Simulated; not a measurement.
# MgH2O2: convergence and level of theory in optics

How far do the settings move the optical read-outs of MgH2O2?

Program: an electronic-structure code. Level of theory: DFT, PBE, plane-wave PAW, default files, scalar-relativistic, independent-particle optical response without local fields. Results are calculated unless marked as measured.

**1. The structure**

The cell holds 5 atoms: 1 Mg, 2 O and 2 H. Its edges and angles: a = 3.148 Å, b = 3.148 Å, c = 31.754 Å, α = 90.0°, β = 90.0°, γ = 60.0°. It derives from MgH2O2. One layer cut from layered MgH2O2. Vacuum lies along c. The height across the vacuum is the one that the program set for its solve, not the one typed.

**2. Relaxation**

Spectra hang on bond lengths, so the cell is first brought to its minimum.

This step: DFT, PBE, plane-wave PAW, default files, scalar-relativistic, relaxation.

File input.yaml:

```yaml
crystal:
  lattice:
    - [3.148, 0.0, 0.0]
    - [1.574, 2.72624797, 0.0]
    - [0.0, 0.0, 19.9770838]
  atoms:
    - { symbol: Mg, position: [0.3333, 0.3333, 0.5] }
    - { symbol: O, position: [0.0, 0.0, 0.55231831] }
    - { symbol: O, position: [0.6666, 0.6666, 0.44768169] }
    - { symbol: H, position: [0.9717, 0.9717, 0.59954115] }
    - { symbol: H, position: [0.6949, 0.6949, 0.40045885] }
  periodic: [true, true, false]
kpoints:
  mp_grid: { grid: [10, 10, 1] }
scf:
  occupations: { method: fermi_dirac, width: 0.05 }
hamiltonian:
  xc: pbe
  pseudopotentials: { kind: paw }
output:
  forces: true
  stress: true
relax:
  f_tol: 0.02
  max_steps: 50
  cell: {}
```

Command:

```console
$ dft run input.yaml --threads 4 --pin off --max-ram 8192MiB --backend cpu --events-out ev --progress --plain --runs-dir out
```

Numbers of over 12 decimals in the logs are rounded to 6 here.

The log of the run:

```text
[...]
cell:  # Å, volume = 278.8966 Å³
    - [3.184808, 0.000346175, 0]
    - [1.592704, 2.757951, 0]
    - [0, 0, 31.754168]
  atoms:
    - { symbol: Mg, position: [0.333300, 0.333300, 0.314558] }
    - { symbol: O, position: [-1.849330465766995e-5, -1.8493304657670504e-5, 0.347137] }
    - { symbol: O, position: [0.666618, 0.666618, 0.281980] }
    - { symbol: H, position: [0.999901, 0.999901, 0.377492] }
    - { symbol: H, position: [0.666699, 0.666699, 0.251625] }
[key lines of the parts left out:]
SCF converged after 5 iterations
Free energy (F): -3094.014792 eV
Fermi energy:    -2.843783 eV
P = ½ c Tr σ = 0.0152 N/m
```

The job ended after 12 s (4 threads of Arm Neoverse V2, shared host; peak memory 0.58 GiB; 43 s of CPU time).

With the open boundary the program solves in a cell lengthened to 31.8 Å along the normal; volumes below are of that cell.

Relaxation path:

```csv
step,energy less that of the first step (eV),largest force component (eV/Å),volume (Å³)
1,0.0000,0.4023,272.52
2,-0.0105,0.1009,275.27
3,-0.0152,0.2840,279.40
4,-0.0133,0.3971,280.94
5,-0.0194,0.0355,279.11
6,-0.0205,0.0014,278.43
7*,-0.0255,0.0015,278.43
8,-0.0253,0.0008,278.90
9*,-0.0257,0.0008,278.90
```

Relaxation steps marked * repeat the geometry before them on a plane-wave basis chosen anew for their cell, so energy and pressure can jump there. Relaxation step 4 was tried and not accepted.

Forces are held to the 4 operations that the run works with; a distortion that breaks them can't arise in this run.

```
cell as run  before  after  change
      a (Å)   3.148  3.185  +1.2 %
      b (Å)   3.148  3.185  +1.2 %
      γ (°)   60.00  59.99  -0.0 %
```

The atoms that moved most (Å, along periodic axes as changes of fractional coordinates times the final cell, across vacuum about the mean position):

```csv
atom,dx,dy,dz,length
H4,0.135,0.078,0.010,0.156
H5,-0.135,-0.078,-0.010,0.156
O3,0.000,0.000,0.011,0.011
O2,0.000,0.000,-0.011,0.011
```

The relaxed structure:

```xyz
5
Lattice="3.1848 0.0003 0.0000 1.5927 2.7580 0.0000 0.0000 0.0000 31.7542" Properties=species:S:1:pos:R:3
Mg    1.5923    0.9193    9.9885
O    -0.0001   -0.0001   11.0230
O     3.1848    1.8387    8.9540
H     4.7770    2.7580   11.9869
H     3.1852    1.8390    7.9901
```

The relaxation ends with a largest force component of 8.4e-4 eV/Å.

**3. Spectrum**

The spectrum is a sum over vertical transitions between filled and empty bands at the fixed density, so many empty bands are needed.

This step: DFT, PBE, plane-wave PAW, default files, scalar-relativistic, independent-particle optical response without local fields.

File input.yaml:

```yaml
crystal:
  lattice:
    - [3.1848076517, 0.0003461755, 0.0]
    - [1.5927036226, 2.7579512448, 0.0]
    - [0.0, 0.0, 19.0]
  atoms:
    - { symbol: Mg, position: [0.3333, 0.3333, 0.5] }
    - { symbol: O, position: [-1.84933e-05, -1.84933e-05, 0.5544476037] }
    - { symbol: O, position: [0.6666184933, 0.6666184933, 0.4455523963] }
    - { symbol: H, position: [0.999900605, 0.999900605, 0.6051787055] }
    - { symbol: H, position: [0.666699395, 0.666699395, 0.3948212945] }
kpoints:
  mp_grid: { grid: [10, 10, 1] }
scf:
  occupations: { method: fixed }
hamiltonian:
  xc: pbe
  pseudopotentials: { kind: paw }
output:
  optics:
    e_range: [0, 20]
    de: 0.05
    sigma: 0.1
    nscf_kmesh: { grid: [14, 14, 1] }
    bands: { spectra_wanted_up_to: 20 }
```

The log of the run:

```text
[...]
Crystal: 5 atoms, lattice volume = 166.877 Å³
Basis set: ecut = 420 eV, 3267 PW (Γ)
Bands: 17, of which v1, the nominal top of the filled ones, is band 12 counted from 1 (11 counted from 0)
[...]
k-points: 31 of 100
[...]
SCF 1 converged in 9 iterations: F = -3094.014681 eV  dr2 = 5.00e-13
[...]
SCF converged after 9 iterations
Free energy (F): -3094.014681 eV
[...]
Fermi energy:    -2.722438 eV
[...]
(head of the table of spectra)
# eps_inf(xx yy zz) = 1.418960 1.418943 1.444949
# eps_inf_bands = all
# eps_inf_summed_bands(xx yy zz) = 1.395717 1.395696 1.426793
# eps_inf_completed(xx yy zz) = 1.418960 1.418943 1.444949
# k_sum = mesh_cells
# eps2_relative_error = 0.0016
# eps_inf_relative_error = 0.0044
# f_sum_n_eff(xx yy zz) = 10.370445 10.370025 11.695560 of n_electrons = 24.000000
# f_sum_n_eff_momentum_only(xx yy zz) = 9.550646 9.550007 10.992651
# n_bands = 64
# n_bands_set_by = photon_energy
# valid_up_to_ev = 26.266342
# evaluated_top_ev = 103.400000
# all_electron_strengths = true
# band_completion = completed
# lanczos_steps = 7
# wanted_up_to_ev = 20.000000
# change_inside_cells = 0.0005 (estimated)
```

It took 17 s on 4 threads; peak memory 1.1 GiB.

Read-outs, printed or worked out from the files:

- static polarisability along x: 0.6335 Å
- onset (0.5 % absorbance, or the direct gap if higher): 3.360 eV
- strongest absorbance peak: 12.19 eV
- peak absorbance: 13.23 %
- least direct gap on the mesh: 3.360 eV
- bands summed: 64
- spectra valid up to: 26.27 eV
- program's estimate of the k-sum error in Im epsilon: 0.16 %
- electrons in the f-sum: 10.37

The absorbance of the free sheet, E ∥ x or y has structure finer than the step of the table below, so its rows give means over 1 eV, whole bins alone (the curve runs from 0 to 20 eV). Peaks (eV: height): 12.2: 13.2, 12.7: 11.1, 13.7: 10.0, 14.7: 7.33, 17.8: 8.41.

Absorbance of the free sheet, E ∥ x or y against photon energy; means over each step:

photon energy (eV), absorbance of the free sheet, E ∥ x or y (%) and a bar:
```
        2        0.0 
        3        0.1 
        4        0.7 ###
        5        0.7 ##
        6        0.7 ###
        7        1.3 ####
        8        1.2 ####
        9        2.7 #########
       10        3.2 ###########
       11        4.7 ################
       12        8.8 ##############################
       13        8.4 #############################
       14        6.3 ######################
       15        6.0 ####################
       16        5.6 ###################
       17        4.1 ##############
       18        6.9 ########################
       19        5.6 ###################
```

**4. Biaxial strain, x +4.0 %, y +4.0 %**

Deforming the cell changes overlaps and with them gaps and oscillator strengths.

Changes to input.yaml since step 3:

```diff
@@ -2,4 +2,4 @@
   lattice:
-    - [3.1848076517, 0.0003461755, 0.0]
-    - [1.5927036226, 2.7579512448, 0.0]
+    - [3.3121999578, 0.0003600225, 0.0]
+    - [1.6564117675, 2.8682692946, 0.0]
     - [0.0, 0.0, 19.0]
@@ -12,3 +12,3 @@
 kpoints:
-  mp_grid: { grid: [10, 10, 1] }
+  mp_grid: { grid: [9, 9, 1] }
 scf:
```

The log of the run:

```text
[...]
Crystal: 5 atoms, lattice volume = 180.494 Å³
Basis set: ecut = 420 eV, 3579 PW (Γ)
Bands: 17, of which v1, the nominal top of the filled ones, is band 12 counted from 1 (11 counted from 0)
[...]
k-points: 25 of 81
[...]
SCF 1 converged in 9 iterations: F = -3093.934016 eV  dr2 = 7.16e-13
[...]
SCF converged after 9 iterations
Free energy (F): -3093.934016 eV
[...]
Fermi energy:    -3.064470 eV
[...]
(head of the table of spectra)
# eps_inf(xx yy zz) = 1.420483 1.420463 1.421547
# eps_inf_bands = all
# eps_inf_summed_bands(xx yy zz) = 1.399203 1.399182 1.404326
# eps_inf_completed(xx yy zz) = 1.420483 1.420463 1.421547
# k_sum = mesh_cells
# eps2_relative_error = 0.0014
# eps_inf_relative_error = 0.0044
# f_sum_n_eff(xx yy zz) = 10.361200 10.361033 11.631874 of n_electrons = 24.000000
# f_sum_n_eff_momentum_only(xx yy zz) = 9.581582 9.581106 10.948743
# n_bands = 67
# n_bands_set_by = photon_energy
# valid_up_to_ev = 25.765921
# evaluated_top_ev = 102.750000
# all_electron_strengths = true
# band_completion = completed
# lanczos_steps = 7
# wanted_up_to_ev = 20.000000
# change_inside_cells = 0.0004 (estimated)
```

Run time: 19 s. Hardware: 4 threads; peak memory 1.2 GiB.

This step gave:

| Item | Value |
| --- | --- |
| static polarisability along x | 0.6358 Å |
| onset (0.5 % absorbance, or the direct gap if higher) | 3.491 eV |
| strongest absorbance peak | 11.64 eV |
| peak absorbance | 11.15 % |
| least direct gap on the mesh | 3.491 eV |
| bands summed | 67 |
| spectra valid up to | 25.77 eV |
| program's estimate of the k-sum error in Im epsilon | 0.14 % |
| electrons in the f-sum | 10.36 |

The atoms keep their fractional positions in the strained cell; they aren't relaxed.

The absorbance of the free sheet has structure finer than the step of the table below, so its rows give means over 1 eV, whole bins alone (the curve runs from 0 to 20 eV). Peaks (eV: height): base run 12.2: 13.2, 12.7: 11.1, 13.7: 10.0, 14.7: 7.33, 17.8: 8.41; biaxial strain, x +4.0 %, y +4.0 % 11.7: 11.1, 12.4: 8.05, 13.2: 8.62, 14.2: 6.84, 16.9: 7.36.

The runs together. Absorbance of the free sheet against photon energy; means over each step:

```
photon energy (eV)  base run (%)  biaxial strain, x +4.0 %, y +4.0 % (%)
                 2             0                                       0
                 3         0.145                                  0.0427
                 4         0.732                                   0.901
                 5         0.694                                   0.878
                 6         0.741                                   0.871
                 7          1.27                                    1.65
                 8          1.24                                    1.62
                 9          2.73                                    3.16
                10          3.18                                    3.56
                11          4.67                                    5.89
                12          8.76                                    8.56
                13          8.38                                    6.34
                14          6.28                                    5.52
                15          5.98                                    4.93
                16          5.55                                    4.19
                17          4.06                                    6.09
                18          6.92                                    5.07
                19          5.58                                    3.86
```

The static polarisability goes from 0.633 to 0.636 Å, the least direct gap goes from 3.36 to 3.49 eV, the onset goes from 3.36 to 3.49 eV and the strongest peak goes from 12.2 to 11.6 eV, at about the same cost.

**5. Spin-orbit coupling**

Does spin-orbit coupling matter here? It needs spinor wave functions, so it costs several times more.

This step: DFT, PBE, plane-wave PAW, default files, with spin-orbit coupling, independent-particle optical response without local fields.

input.yaml, the sections that differ from step 4:

```yaml
crystal:
  lattice:
    - [3.1848076517, 0.0003461755, 0.0]
    - [1.5927036226, 2.7579512448, 0.0]
    - [0.0, 0.0, 19.0]
  atoms:
    - { symbol: Mg, position: [0.3333, 0.3333, 0.5] }
    - { symbol: O, position: [-1.84933e-05, -1.84933e-05, 0.5544476037] }
    - { symbol: O, position: [0.6666184933, 0.6666184933, 0.4455523963] }
    - { symbol: H, position: [0.999900605, 0.999900605, 0.6051787055] }
    - { symbol: H, position: [0.666699395, 0.666699395, 0.3948212945] }
kpoints:
  mp_grid: { grid: [10, 10, 1] }
hamiltonian:
  xc: pbe
  pseudopotentials: { kind: paw_fr }
magnetization:
  noncollinear: true
  spin_orbit: true
# scf, output: as in step 4
```

The log of the run:

```text
[...]
Crystal: 5 atoms, lattice volume = 166.877 Å³
Basis set: ecut = 420 eV, 3267 PW (Γ)
Bands: 34, of which v1, the nominal top of the filled ones, is band 24 counted from 1 (23 counted from 0)
[...]
k-points: 31 of 100
[...]
SCF 1 converged in 10 iterations: F = -3094.058110 eV  dr2 = 3.91e-13
[...]
SCF converged after 10 iterations
Magnetization: |M| = 0.0000 μB,  M = (+0.0000, +0.0000, +0.0000) μB
[...]
Free energy (F): -3094.058110 eV
[...]
Fermi energy:    -2.710633 eV
[...]
(head of the table of spectra)
# eps_inf(xx yy zz) = 1.418952 1.418933 1.444962
# eps_inf_bands = all
# eps_inf_summed_bands(xx yy zz) = 1.395366 1.395344 1.426570
# eps_inf_completed(xx yy zz) = 1.418952 1.418933 1.444962
# k_sum = mesh_cells
# eps2_relative_error = 0.0016
# eps_inf_relative_error = 0.0045
# f_sum_n_eff(xx yy zz) = 10.318473 10.317767 11.658350 of n_electrons = 24.000000
# f_sum_n_eff_momentum_only(xx yy zz) = 9.516596 9.515894 10.973116
# n_bands = 127
# n_bands_set_by = photon_energy
# valid_up_to_ev = 26.254413
# evaluated_top_ev = 103.400000
# all_electron_strengths = true
# band_completion = completed
# lanczos_steps = 7
# wanted_up_to_ev = 20.000000
# change_inside_cells = 0.0004 (estimated)
```

Run time: 2.9 min. Hardware: 4 threads; peak memory 2.6 GiB.

Numbers from this step:

```
static polarisability along x                         : 0.6334 Å
onset (0.5 % absorbance, or the direct gap if higher) : 3.356 eV
strongest absorbance peak                             : 12.19 eV
peak absorbance                                       : 13.23 %
least direct gap on the mesh                          : 3.348 eV
bands summed                                          : 127
spectra valid up to                                   : 26.25 eV
program's estimate of the k-sum error in Im epsilon   : 0.16 %
electrons in the f-sum                                : 10.32
```

The absorbance of the free sheet has structure finer than the step of the table below, so its rows give means over 1 eV, whole bins alone (the curve runs from 0 to 20 eV). Peaks (eV: height): base run 12.2: 13.2, 12.7: 11.1, 13.7: 10.0, 14.7: 7.33, 17.8: 8.41; spin-orbit coupling 12.2: 13.2, 12.7: 11.1, 13.7: 10.0, 14.7: 7.33, 17.8: 8.42.

The runs together. Absorbance of the free sheet against photon energy; means over each step:

| photon energy (eV) | base run (%) | spin-orbit coupling (%) |
| --- | --- | --- |
| 2 | 0 | 0 |
| 3 | 0.145 | 0.145 |
| 4 | 0.732 | 0.732 |
| 5 | 0.694 | 0.694 |
| 6 | 0.741 | 0.741 |
| 7 | 1.27 | 1.27 |
| 8 | 1.24 | 1.24 |
| 9 | 2.73 | 2.73 |
| 10 | 3.18 | 3.18 |
| 11 | 4.67 | 4.67 |
| 12 | 8.76 | 8.76 |
| 13 | 8.38 | 8.38 |
| 14 | 6.28 | 6.28 |
| 15 | 5.98 | 5.98 |
| 16 | 5.55 | 5.55 |
| 17 | 4.06 | 4.06 |
| 18 | 6.92 | 6.92 |
| 19 | 5.58 | 5.58 |

The static polarisability stays at 0.633 Å, the least direct gap goes from 3.36 to 3.35 eV, the onset stays at 3.36 eV and the strongest peak stays at 12.2 eV, at 10 times the base run's time.

**6. One more variant**

In this try the input is made faulty on purpose, to show what that does.

This step: DFT, PBE, plane-wave PAW, default files, scalar-relativistic, independent-particle optical response without local fields.

Changes to input.yaml since step 5:

```diff
@@ -15,8 +15,6 @@
   occupations: { method: fixed }
+  max_iter: 60
 hamiltonian:
   xc: pbe
-  pseudopotentials: { kind: paw_fr }
-magnetization:
-  noncollinear: true
-  spin_orbit: true
+  pseudopotentials: { kind: paw }
 output:
@@ -28 +26,2 @@
     bands: { spectra_wanted_up_to: 20 }
+    scheme: cold
```

The log of the run:

```text
Error: YAML parse error: error: line 27 column 13: output.optics.scheme: cold is refused: its kernel is skewed, so a line and its antiresonant partner do not cancel as a pair of levels closes, which can overweight such pairs tenfold and more. Type one of fermi_dirac, gaussian, methfessel_paxton (the default is gaussian). cold is still served as scf.occupations.method
  --> <input>:27:13
   |
25 |     nscf_kmesh: { grid: [14, 14, 1] }
26 |     bands: { spectra_wanted_up_to: 20 }
27 |     scheme: cold
```

Run time: 0.02 s. Hardware: 4 threads; peak memory 0.023 GiB.

The run ended with an error.

The fault put into the input: cold smearing asked as the line shape (output.optics.scheme = "cold").

The base run's input doesn't have this fault.

(Continued in part 2 of 2.)

[Logs are printed without paths, hosts, clocks, repeated set-up lines and the standing remarks that a program may print on its own settings, such as how far it seeks lower states.]

[Hosts, paths, dates, database ids (printed as entryN), source tags and the programs' standing remarks are cut or masked in the printed files.]
